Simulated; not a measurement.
# FeGe2: parallel and opposed starts

A self-consistent run ends on one state, which hangs on the start. Several orders of FeGe2 are therefore started and their energies compared.

Program: an electronic-structure code. Level of theory: PBE; plane-wave spin-polarised DFT, collinear, default PAW files, self-consistent single point. Results are calculated unless marked as measured.

**Measured values to reproduce.**

For FeGe2, tetragonal Al2Cu type (bulk crystal), “Frustration-induced diffusive scattering anomaly and dimension change in rm FeGe2” (2021, arxiv:2108.06882) quotes earlier work: moment (ordered moment per Fe atom, in the basal plane) 1.2 μB [literature value quoted in the introduction; measurement temperature not given, exact …].

In doubt: warnings of the run leave room for a lower electronic state (step 3), so energies may not be the lowest and differences between runs may mislead.

## Step 1: The starting structure

Symmetry: I4/mcm, No. 140, tetragonal system. The conventional cell has a = 5.919 Å, b = 5.919 Å, c = 4.903 Å, α = 90.00°, β = 90.00°, γ = 90.00°. Nearest to Fe lie 2 Fe at 2.45 Å and 8 Ge at 2.55 Å. Nearest to Ge lie 4 Fe at 2.55 Å and 1 Ge at 2.59 Å. Farther neighbours are not listed.

## Step 2: Order 1, typed as ferro ++

The first start has every moment pointing the same way.

input.yaml

```yaml
crystal:
  lattice:
    - [-2.9595565636, 2.9595565636, 2.45140301]
    - [2.9595565636, -2.9595565636, 2.45140301]
    - [2.9595565636, 2.9595565636, -2.45140301]
  atoms:
    - { symbol: Fe, position: [0.75, 0.75, 0.0], spin: 2.8 }
    - { symbol: Fe, position: [0.25, 0.25, 0.0], spin: 2.8 }
    - { symbol: Ge, position: [0.15489261, 0.65489261, 0.80978522] }
    - { symbol: Ge, position: [0.34510739, 0.15489261, 0.5] }
    - { symbol: Ge, position: [0.65489261, 0.84510739, 0.5] }
    - { symbol: Ge, position: [0.84510739, 0.34510739, 0.19021478] }
magnetization:
  spin_polarized: true
kpoints:
  mp_grid: { grid: [10, 10, 10] }
hamiltonian:
  xc: pbe
scf:
  occupations: { method: fermi_dirac, width: 0.1 }
  lower_state_search: "off"
checkpoint:
  write: ground.run
  compress: false
  write_wavefunctions: false
  write_every: 100000
output:
  write_density: true
  write_potential: true
  elf: true
  volumetric_format: npy
```

Command:

```sh
$ dft run input.yaml --threads 4 --pin off --max-ram 8192MiB --backend cpu --events-out ev --progress --plain --runs-dir out
```

Numbers of over 12 decimals in the logs are rounded to 6 here.

The program printed:

```text
Engine: dft, aarch64-unknown-linux-gnu
Pseudopotentials: kind: paw
Pseudopotential: Fe, paw, valence charge 16, recommended cutoff 420 eV (normal), Fe.paw
Pseudopotential: Ge, paw, valence charge 14, recommended cutoff 420 eV (normal), Ge.paw
Functional definition: PBE
  parameter kappa = 0.804
  parameter beta = 0.066725
  exchange = pbe_x(kappa = kappa, mu = beta*pi^2/3)
  correlation = pbe_c(beta = beta)
Crystal: 6 atoms, lattice volume = 85.887 Å³
Basis set: ecut = 420 eV, 1657 PW (Γ)
Bands: 57, of which v1, the nominal top of the filled ones, is band 44 counted from 1 (43 counted from 0)
Symmetry: 16 space group operations
Space group: I4/mcm (ITA 140), of the structure as read, at distance tolerance 4.4e-5 Å
Magnetic group: BNS 140.541 (UNI 1201), of the structure as read, at distance tolerance 4.4e-5 Å
k-points: 102 of 1000
Non-local potential: Fe, projectors of the file, l = 0: 3, l = 1: 2, l = 2: 3, l = 3: 1
Non-local potential: Ge, projectors of the file, l = 0: 2, l = 1: 2, l = 2: 3, l = 3: 1
PAW form: soft (Blöchl's): semilocal exchange-correlation on the pseudo side does not see the compensation charge
PAW one-centre angular grid: Fe, 590 points (default); XC on 64 Gauss nodes
PAW one-centre angular grid: Ge, 590 points (default); XC on 64 Gauss nodes
Initial density: superposition of atomic densities (chi_scale 0.1, normalization cell)
Starting moments: Σ|m| = 5.6 μB on 2 of 6 sites
Initial wavefunctions: pseudopotential atomic-orbital guess
Functional: x = pbe(κ = 0.804, μ = 0.219515), c = pbe(β = 0.066725)
SCF iter   1: F=—  HF=-26143.199610 eV  |F-HF|=—  |Δ(HF+E_count)|=         —  Δρ=1.31e-1 (↑2.81e-2 ↓1.31e-1)  dr2=2.36e1  dr2_m=3.92e0  M=2.503 μB ∫|m|=3.076 μB  β_m=0.30  ethr=3.10e-3  ⟨swp⟩=5.4  Hψ=36587  notcnv=0  defer=111
preconditioner: auto → Kerker (q_TF=auto, 2.739 Å⁻¹)  [metal: Δε(μ)=0.000 eV  Ē_g=19.246 eV  σ=0.100 eV  W_gap=0.00  n_scr=34 (ndim 8)  ℏωp=34.0 eV  f_vac=0.000  D(μ)=4.17/eV (n_scr^D=34)]
spin=Collinear: Kerker preconditioning applied to the charge; magnetization (m = ρ↑ − ρ↓) channel mixes plain (no charge-response kernel on spin).
SCF iter   2: F=—  HF=-26141.899082 eV  |F-HF|=—  |Δ(HF+E_count)|=    1.30e0  Δρ=7.38e-2 (↑7.38e-2 ↓2.54e-2)  dr2=3.54e0  dr2_m=9.38e-1  M=3.095 μB ∫|m|=3.830 μB  β_m=0.30  ethr=3.10e-3  ⟨swp⟩=3.0  Hψ=25813  notcnv=0  defer=435
SCF iter   3: F=—  HF=-26141.568254 eV  |F-HF|=—  |Δ(HF+E_count)|=   3.31e-1  Δρ=3.55e-2 (↑3.40e-2 ↓3.55e-2)  dr2=1.94e0  dr2_m=7.41e-1  M=2.816 μB ∫|m|=3.543 μB  β_m=0.30  ethr=3.10e-3  ⟨swp⟩=2.0  Hψ=17517  notcnv=0  defer=393
SCF iter   4: F=—  HF=-26141.228932 eV  |F-HF|=—  |Δ(HF+E_count)|=   3.39e-1  Δρ=1.99e-2 (↑1.99e-2 ↓1.24e-2)  dr2=1.57e-1  dr2_m=1.85e-1  M=2.989 μB ∫|m|=3.768 μB  β_m=1.00  ethr=2.20e-3  ⟨swp⟩=2.3  Hψ=19054  notcnv=0  defer=393
SCF iter   5: F=—  HF=-26141.260769 eV  |F-HF|=—  |Δ(HF+E_count)|=   3.18e-2  Δρ=6.69e-3 (↑6.69e-3 ↓3.92e-3)  dr2=3.39e-2  dr2_m=1.47e-2  M=2.827 μB ∫|m|=3.672 μB  β_m=0.30  ethr=1.78e-4  ⟨swp⟩=2.1  Hψ=20268  notcnv=0  defer=396
SCF iter   6: F=—  HF=-26141.260291 eV  |F-HF|=—  |Δ(HF+E_count)|=   4.78e-4  Δρ=5.64e-3 (↑5.59e-3 ↓5.64e-3)  dr2=2.02e-3  dr2_m=2.39e-2  M=2.763 μB ∫|m|=3.590 μB  β_m=0.30  ethr=3.86e-5  ⟨swp⟩=2.2  Hψ=19366  notcnv=0  defer=396
Mixer restart at iter 6: flushing history
spin-set hold released at iteration 6 (site moments contracting): the magnetisation degrees of freedom join the quasi-Newton model from the next iteration; the mixer history was flushed
SCF iter   7: F=—  HF=-26141.270586 eV  |F-HF|=—  |Δ(HF+E_count)|=   1.03e-2  Δρ=6.79e-3 (↑5.06e-3 ↓6.79e-3)  dr2=2.72e-3  dr2_m=2.71e-2  M=2.715 μB ∫|m|=3.520 μB  β_m=0.58  ethr=2.29e-6  ⟨swp⟩=2.0  Hψ=19767  notcnv=0  defer=396
SCF iter   8: F=—  HF=-26141.303265 eV  |F-HF|=—  |Δ(HF+E_count)|=   3.27e-2  Δρ=9.66e-3 (↑9.66e-3 ↓1.31e-3)  dr2=8.55e-2  dr2_m=1.49e-2  M=2.600 μB ∫|m|=3.329 μB  β_m=0.65  ethr=2.29e-6  ⟨swp⟩=2.5  Hψ=22860  notcnv=0  defer=396
SCF iter   9: F=—  HF=-26141.305331 eV  |F-HF|=—  |Δ(HF+E_count)|=   2.07e-3  Δρ=5.91e-3 (↑5.54e-4 ↓5.91e-3)  dr2=3.78e-2  dr2_m=6.54e-3  M=2.440 μB ∫|m|=3.087 μB  β_m=0.67  ethr=2.29e-6  ⟨swp⟩=2.5  Hψ=23523  notcnv=0  defer=400
SCF iter  10: F=—  HF=-26141.302845 eV  |F-HF|=—  |Δ(HF+E_count)|=   2.49e-3  Δρ=1.17e-3 (↑7.41e-4 ↓1.17e-3)  dr2=5.31e-4  dr2_m=6.05e-4  M=2.437 μB ∫|m|=3.067 μB  β_m=0.64  ethr=2.29e-6  ⟨swp⟩=2.0  Hψ=21738  notcnv=0  defer=402
SCF iter  11: F=—  HF=-26141.302352 eV  |F-HF|=—  |Δ(HF+E_count)|=   4.93e-4  Δρ=5.13e-4 (↑5.13e-4 ↓1.54e-4)  dr2=1.41e-4  dr2_m=6.28e-5  M=2.434 μB ∫|m|=3.059 μB  β_m=0.81  ethr=6.03e-7  ⟨swp⟩=2.0  Hψ=19470  notcnv=0  defer=402
SCF iter  12: F=—  HF=-26141.302353 eV  |F-HF|=—  |Δ(HF+E_count)|=   8.52e-7  Δρ=1.05e-4 (↑6.28e-5 ↓1.05e-4)  dr2=7.11e-6  dr2_m=4.93e-6  M=2.427 μB ∫|m|=3.048 μB  β_m=0.90  ethr=1.60e-7  ⟨swp⟩=2.6  Hψ=20416  notcnv=0  defer=402
SCF iter  13: F=—  HF=-26141.302355 eV  |F-HF|=—  |Δ(HF+E_count)|=   2.19e-6  Δρ=1.02e-4 (↑6.04e-5 ↓1.02e-4)  dr2=2.42e-5  dr2_m=4.38e-7  M=2.426 μB ∫|m|=3.045 μB  β_m=0.90  ethr=8.08e-9  ⟨swp⟩=2.0  Hψ=20141  notcnv=0  defer=402
SCF iter  14: F=—  HF=-26141.302353 eV  |F-HF|=—  |Δ(HF+E_count)|=   1.87e-6  Δρ=1.78e-5 (↑1.78e-5 ↓1.77e-5)  dr2=1.13e-6  dr2_m=5.35e-9  M=2.425 μB ∫|m|=3.045 μB  β_m=0.71  ethr=8.08e-9  ⟨swp⟩=2.0  Hψ=12470  notcnv=0  defer=402
SCF iter  15: F=-26141.302353 eV  HF=-26141.302353 eV  |F-HF|=1.78e-8  |Δ(HF+E_count)|=   1.16e-7  Δρ=4.47e-6 (↑2.28e-6 ↓4.47e-6)  dr2=3.05e-8  dr2_m=1.57e-9  M=2.426 μB ∫|m|=3.045 μB  ethr=1.14e-10  ⟨swp⟩=7.7  Hψ=41281  notcnv=0
SCF 1 converged in 15 iterations: F = -26141.302353 eV  dr2 = 3.05e-8
  greatest PAW one-centre occupation: 1.001 electrons in one spin orbital (limit 2), on the Fe atom at site 1 (counted from 0), in its partial waves of l = 1
SCF converged after 15 iterations
Magnetization: 2.4256 μB (45.2128 up, 42.7872 down)
Absolute magnetization: 3.0473 μB (∫|ρ↑−ρ↓|, with the PAW one-centre terms)
Spin contamination: 0.1190 ħ² per cell (⟨S²⟩ above its minimum at these occupations)
Per-site moments (μB) at R_I (Å): [(1.340682, 1.011203741625), (1.340682, 1.011203741625), (-0.040272, 1.052939), (-0.040272, 1.052939), (-0.040272, 1.052939), (-0.040272, 1.052939)]
Free energy (F): -26141.302353 eV
Harris-Foulkes:  -26141.302353 eV  (|F-HF|=1.78e-8)
Internal energy: -26141.205331 eV  (E = F + TS)
E sigma→0 (E₀):  -26141.253842 eV
Entropy (-TS):   -0.097022 eV (-16.170 meV/atom)
Fermi energy:    15.149988 eV
--- Per-component energies (eV) ---
  E_band       = -771.351316
  E_kinetic    = 1156.733632
  E_local      = -12701.463721  (includes V_loc(G=0)·N_el)
  E_nonlocal   = 2106.308269
  E_hartree    = 5539.416061
  E_xc         = -542.167666
  E_vxc        = -567.758117  (∫ρ·V_xc dr)
  E_paw        = -10809.210152  (= ΣΔE_a)
  E_vpaw       = -1844.020134  (= ΣTr[D̂ρ^β])
  E_aug_tail   = 0.002564  (compensation charges beyond the density's cutoff)
  E_ewald      = -10890.824319
  E_smearing   = -0.097022  (= −TS)
  E_closure    = -0.000000  (closes the sum)
  Σ components = -26141.302353   (vs F -26141.302353, Δ=0.00e0)
--- Band table (eV; the first three rows and the last of 204) ---
  k-point 0 ↑: bands = [... 40 lower, 12.9040, 13.2541, 13.6552, 13.9110, 14.0404, 14.0404, 15.2654, 15.2654, ... 9 higher]
  k-point 1 ↑: bands = [... 40 lower, 12.9704, 13.1602, 13.6988, 14.0297, 14.0314, 14.3391, 15.2266, 15.6251, ... 9 higher]
  k-point 2 ↑: bands = [... 40 lower, 13.0371, 13.5328, 13.7047, 14.0091, 14.0334, 15.0909, 15.2973, 16.3026, ... 9 higher]
  k-point 101 ↓: bands = [... 40 lower, 14.5991, 15.2858, 15.7495, 15.7495, 16.3678, 16.4826, 17.8515, 17.8515, ... 9 higher]
```

Elapsed: 29 s, on 4 threads of Arm Neoverse V1, shared host; peak memory 0.91 GiB.

Site moment by atom:

```csv
atom,site moment (μB)
Fe1,1.34
Fe2,1.34
Ge3,-0.04
Ge4,-0.04
Ge5,-0.04
Ge6,-0.04
```

The run ends ferromagnetic, with moments up to 1.34 μB.

Spin density in the ab plane of the conventional cell at fractional z = 0.000, with atoms of Ge within 0.2 Å of it.

Ten even steps from '_' (-1.84 × 1e-2 e/Å³) to '@' (-0.16 × 1e-2 e/Å³), each cell a mean:
```
%%##--__--%%@@%%##%%%%##++++##%%
##**::__**%%@@@@%%@@@@@@**====**
==++----##%%%%%%##@@@@@@**--__..
==******##%%**--++##%%%%**++::..
**%%@@%%**--____==++++++##%%%%**
%%@@@@@@**--::--++++::..####%%@@
%%%%@@%%**++**##%%**::__++@@@@@@
##%%%%**====##%%%%%%==::==##%%##
##@@@@**....++%%%%%%**++**%%%%##
%%@@%%%%::__==##**++==++%%@@@@%%
##@@##%%++--==++--__..++%%@@@@%%
==++####******++::..--**##%%%%**
::__..++%%@@@@##++##%%%%**++++++
==::::++%%@@@@%%%%@@##%%--..==**
%%**++++##@@@@%%%%@@@@##..__++%%
%%%%++==++##%%####%%%%++::--**%%
```
Columns run along a (5.9 Å), rows up along b (5.9 Å), edges of the conventional cell, whose origin can differ from the input's. Atoms in or near the plane, at fractional coordinates: Ge at (0.65, 0.15), Ge at (0.15, 0.35), Ge at (0.85, 0.65), Ge at (0.35, 0.85).

Valence density in the ab plane of the conventional cell at fractional z = 0.000, with atoms of Ge within 0.2 Å of it. It is the smooth field of the valence electrons, not physical close to the nuclei.

Values in e/Å³, 16 rows by 16 columns, each cell a mean:
```
 0  0  0  0  1  2  2  1  0  0  0  0  0  0  0  0
 0  0  0  1  5 21 12  2  0  0  0  0  0  0  0  0
 0  0  0  1  8 36 21  2  0  0  0  0  0  0  0  0
 0  0  0  0  2  8  5  1  0  0  0  0  1  2  1  1
 0  0  0  0  0  1  1  0  0  0  0  1  4 19 11  1
 0  0  0  0  0  0  0  0  0  0  0  1  8 37 21  2
 0  0  0  0  0  0  0  0  0  0  0  1  2  9  5  1
 0  0  0  0  0  0  0  0  0  0  0  0  1  1  1  0
 0  1  2  1  1  0  0  0  0  0  0  0  0  0  0  0
 1  5 21 11  1  0  0  0  0  0  0  0  0  0  0  0
 1  9 37 19  2  0  0  0  0  0  0  0  0  0  0  0
 1  2  8  4  1  0  0  0  0  1  2  1  0  0  0  0
 0  1  1  1  0  0  0  0  1  5 20 11  1  0  0  0
 0  0  0  0  0  0  0  0  1  9 38 20  2  0  0  0
 0  0  0  0  0  0  0  0  1  3  9  5  1  0  0  0
 0  0  0  0  0  0  0  0  0  1  1  1  0  0  0  0
```
Columns run along a (5.9 Å), rows up along b (5.9 Å), edges of the conventional cell, whose origin can differ from the input's. Atoms in or near the plane, at fractional coordinates: Ge at (0.65, 0.15), Ge at (0.15, 0.35), Ge at (0.85, 0.65), Ge at (0.35, 0.85).

ELF in the ab plane of the conventional cell at fractional z = 0.000, with atoms of Ge within 0.2 Å of it. It is the smooth field of the valence electrons, not physical close to the nuclei.

Ten even steps from '0' (0.02) to '9' (0.67), each cell a mean:
```
4567534797545544
4576201465224565
6565100353124677
6444312553344446
5323456764552014
5412467655651003
7643455545763125
9855664444675568
8534675444554569
6201476456653236
5100465567653125
5312444565444334
7655422452014555
6765312551004665
4554335763125764
4456556997556654
```
Columns run along a (5.9 Å), rows up along b (5.9 Å), edges of the conventional cell, whose origin can differ from the input's. Atoms in or near the plane, at fractional coordinates: Ge at (0.65, 0.15), Ge at (0.15, 0.35), Ge at (0.85, 0.65), Ge at (0.35, 0.85).

## Step 3: Start 2: antiferro +−

Opposed moments come next; the k mesh has the same density, so that energies compare.

input.yaml, as its differences from that of step 2:

```diff
@@ -7,3 +7,3 @@
     - { symbol: Fe, position: [0.75, 0.75, 0.0], spin: 2.8 }
-    - { symbol: Fe, position: [0.25, 0.25, 0.0], spin: 2.8 }
+    - { symbol: Fe, position: [0.25, 0.25, 0.0], spin: -2.8 }
     - { symbol: Ge, position: [0.15489261, 0.65489261, 0.80978522] }
@@ -26,6 +26 @@
   write_every: 100000
-output:
-  write_density: true
-  write_potential: true
-  elf: true
-  volumetric_format: npy
```

The program printed:

```text
[...]
Crystal: 6 atoms, lattice volume = 85.887 Å³
Basis set: ecut = 420 eV, 1657 PW (Γ)
Bands: 57, of which v1, the nominal top of the filled ones, is band 44 counted from 1 (43 counted from 0)
Symmetry: 8 space group operations
[...]
k-points: 102 of 1000 (time reversal used)
[...]
Starting moments: Σ|m| = 5.6 μB on 2 of 6 sites
Starting magnetic order: antiferromagnet; an inversion exchanges its spin sublattices: spin-degenerate at every k-point
[...]
SCF iter   1: F=—  HF=-26143.197582 eV  |F-HF|=—  |Δ(HF+E_count)|=         —  Δρ=1.02e-1 (↑1.02e-1 ↓1.02e-1)  dr2=2.73e1  dr2_m=4.44e0  M=0.000 μB ∫|m|=2.988 μB  β_m=0.30  ethr=3.10e-3  ⟨swp⟩=4.6  Hψ=35753  notcnv=0  defer=215
[...]
SCF iter  22: F=-26141.021473 eV  HF=-26141.021473 eV  |F-HF|=3.93e-9  |Δ(HF+E_count)|=   2.34e-8  Δρ=1.66e-6 (↑6.20e-7 ↓1.66e-6)  dr2=3.91e-9  dr2_m=4.63e-10  M=0.000 μB ∫|m|=2.200 μB  ethr=1.14e-10  ⟨swp⟩=1.0  Hψ=23669  notcnv=0
The SCF converged. Along the directions that its mixing steps explored, a Ritz value of the dielectric operator 1 − χ₀K read negative at each of the last 4 readings (its real part and the size of its imaginary part sum to between -0.62 and -0.57).
SCF 1 converged in 22 iterations: F = -26141.021473 eV  dr2 = 3.91e-9
[...]
No search for a lower state was made along the close's negative reading: the deck asks for none (scf.lower_state_search: off) (following: asked_to_warn; scf.lower_state_search in the input reference).
SCF converged after 22 iterations
Magnetization: 0.0001 μB (44.0000 up, 44.0000 down)
Absolute magnetization: 2.2054 μB (∫|ρ↑−ρ↓|, with the PAW one-centre terms)
[...]
Per-site moments (μB) at R_I (Å): [(0.933382, 1.011203741625), (-0.933327, 1.011203741625), (-3.663145468683308e-7, 1.052939), (-3.663145466073845e-7, 1.052939), (-3.6631454649867294e-7, 1.052939), (-3.663145467196136e-7, 1.052939)]
Free energy (F): -26141.021473 eV
[...]
Internal energy: -26140.833080 eV  (E = F + TS)
E sigma→0 (E₀):  -26140.927277 eV
Entropy (-TS):   -0.188393 eV (-31.399 meV/atom)
Fermi energy:    15.039778 eV
[...]
```

It took 58 s on 4 threads; peak memory 0.91 GiB; 3.8 min of CPU time.

Site moment by atom:

```csv
atom,site moment (μB)
Fe1,0.933
Fe2,-0.933
Ge3,0.000
Ge4,0.000
Ge5,0.000
Ge6,0.000
```

The run ends antiferromagnetic, with moments up to 0.933 μB, 46.8 meV an atom above the first run in free energy.

## Step 4: Order 3, typed as antiferro q=(1/2,1/2,1/2) +−+−

Wavevectors q are in fractions of the reciprocal vectors of the first cell as typed.

The cell is doubled to 12 atoms to hold this order.

input.yaml, the sections that differ from step 3:

```yaml
crystal:
  lattice:
    - [-5.9191131272, 5.9191131272, 4.90280602]
    - [0.0, 0.0, 4.90280602]
    - [0.0, 5.9191131272, 0.0]
  atoms:
    - { symbol: Fe, position: [0.0, 0.75, 0.0], spin: 2.8 }
    - { symbol: Fe, position: [0.5, 0.75, 0.0], spin: -2.8 }
    - { symbol: Fe, position: [0.0, 0.25, 0.0], spin: 2.8 }
    - { symbol: Fe, position: [0.5, 0.25, 0.0], spin: -2.8 }
    - { symbol: Ge, position: [0.34510739, 0.65489261, 0.80978522] }
    - { symbol: Ge, position: [0.84510739, 0.65489261, 0.80978522] }
    - { symbol: Ge, position: [0.84510739, 0.15489261, 0.5] }
    - { symbol: Ge, position: [0.34510739, 0.15489261, 0.5] }
    - { symbol: Ge, position: [0.65489261, 0.84510739, 0.5] }
    - { symbol: Ge, position: [0.15489261, 0.84510739, 0.5] }
    - { symbol: Ge, position: [0.15489261, 0.34510739, 0.19021478] }
    - { symbol: Ge, position: [0.65489261, 0.34510739, 0.19021478] }
kpoints:
  mp_grid: { grid: [5, 10, 10] }
# magnetization, hamiltonian, scf, checkpoint: as in step 3
```

The program printed:

```text
[...]
Crystal: 12 atoms, lattice volume = 171.774 Å³
Basis set: ecut = 420 eV, 3357 PW (Γ)
Bands: 113, of which v1, the nominal top of the filled ones, is band 88 counted from 1 (87 counted from 0)
Symmetry: 16 space group operations
[...]
k-points: 63 of 500
[...]
Starting moments: Σ|m| = 11.2 μB on 4 of 12 sites
[...]
Free energy (F): -52282.678240 eV
[...]
Internal energy: -52282.535852 eV  (E = F + TS)
E sigma→0 (E₀):  -52282.607046 eV
Entropy (-TS):   -0.142388 eV (-11.866 meV/atom)
Fermi energy:    15.134412 eV
[...]
[key lines of the parts left out:]
SCF converged after 15 iterations
Magnetization: 0.0000 μB (88.0000 up, 88.0000 down)
```

Elapsed: 33 s, on 4 threads; peak memory 1.7 GiB; 2.2 min of CPU time.

Site moment by atom:

```csv
atom,site moment (μB)
Fe1,1.49
Fe2,-1.49
Fe3,1.49
Fe4,-1.49
Ge5,0.00
Ge6,0.00
Ge7,0.00
Ge8,0.00
Ge9,0.00
Ge10,0.00
Ge11,0.00
Ge12,0.00
```

The run ends antiferromagnetic, with moments up to 1.49 μB, 6.13 meV an atom below the first run in free energy.

## Step 5: Run 4 (antiferro q=(0,0,1/2) +−−+)

A self-consistent run from these starting moments shows which magnetic state they lead to.

The cell is doubled to 12 atoms to hold this order.

This run holds the same structure in another cell (a 9.701 → 4.850 Å, b 4.903 → 4.850 Å, c 5.919 → 9.701 Å, α 90.0 → 104.8°, β 52.4 → 104.8°, γ 59.6 → 119.3°).

input.yaml

```yaml
crystal:
  lattice:
    - [-2.9595565636, 2.9595565636, 2.45140301]
    - [2.9595565636, -2.9595565636, 2.45140301]
    - [5.9191131272, 5.9191131272, -4.90280602]
  atoms:
    - { symbol: Fe, position: [0.75, 0.75, 0.0], spin: 2.8 }
    - { symbol: Fe, position: [0.75, 0.75, 0.5], spin: -2.8 }
    - { symbol: Fe, position: [0.25, 0.25, 0.0], spin: -2.8 }
    - { symbol: Fe, position: [0.25, 0.25, 0.5], spin: 2.8 }
    - { symbol: Ge, position: [0.15489261, 0.65489261, 0.40489261] }
    - { symbol: Ge, position: [0.15489261, 0.65489261, 0.90489261] }
    - { symbol: Ge, position: [0.34510739, 0.15489261, 0.25] }
    - { symbol: Ge, position: [0.34510739, 0.15489261, 0.75] }
    - { symbol: Ge, position: [0.65489261, 0.84510739, 0.25] }
    - { symbol: Ge, position: [0.65489261, 0.84510739, 0.75] }
    - { symbol: Ge, position: [0.84510739, 0.34510739, 0.09510739] }
    - { symbol: Ge, position: [0.84510739, 0.34510739, 0.59510739] }
magnetization:
  spin_polarized: true
kpoints:
  mp_grid: { grid: [10, 10, 5] }
hamiltonian:
  xc: pbe
scf:
  occupations: { method: fermi_dirac, width: 0.1 }
  lower_state_search: "off"
checkpoint:
  write: ground.run
  compress: false
  write_wavefunctions: false
  write_every: 100000
```

The program printed:

```text
[...]
Crystal: 12 atoms, lattice volume = 171.774 Å³
Basis set: ecut = 420 eV, 3339 PW (Γ)
Bands: 113, of which v1, the nominal top of the filled ones, is band 88 counted from 1 (87 counted from 0)
Symmetry: 8 space group operations
[...]
k-points: 93 of 500
[...]
Starting moments: Σ|m| = 11.2 μB on 4 of 12 sites
[...]
Free energy (F): -52282.012193 eV
[...]
Internal energy: -52281.567714 eV  (E = F + TS)
E sigma→0 (E₀):  -52281.789954 eV
Entropy (-TS):   -0.444480 eV (-37.040 meV/atom)
Fermi energy:    15.027427 eV
[...]
[key lines of the parts left out:]
SCF converged after 24 iterations
Magnetization: 0.0000 μB (88.0000 up, 88.0000 down)
```

Elapsed: 72 s, on 4 threads; peak memory 2.2 GiB; 4.7 min of CPU time.

The run ends non-magnetic by the rule used here (no moment over 0.15 μB; the largest is 0.000), 49.4 meV an atom above the first run in free energy.

(Part 1 of 2 ends here.)

[Logs and program files are shortened in this print: banners, set-up blocks, solver, clock and traceback lines can be left out without a mark of their own.]

[Logs are printed without paths, hosts, clocks, repeated set-up lines and the standing remarks that a program may print on its own settings, such as how far it seeks lower states.]

[Hosts, paths, dates, database ids (printed as entryN), source tags and the programs' standing remarks are cut or masked in the printed files.]

[Where a cell is said to come from a database of computed structures, the database is the Materials Project.]
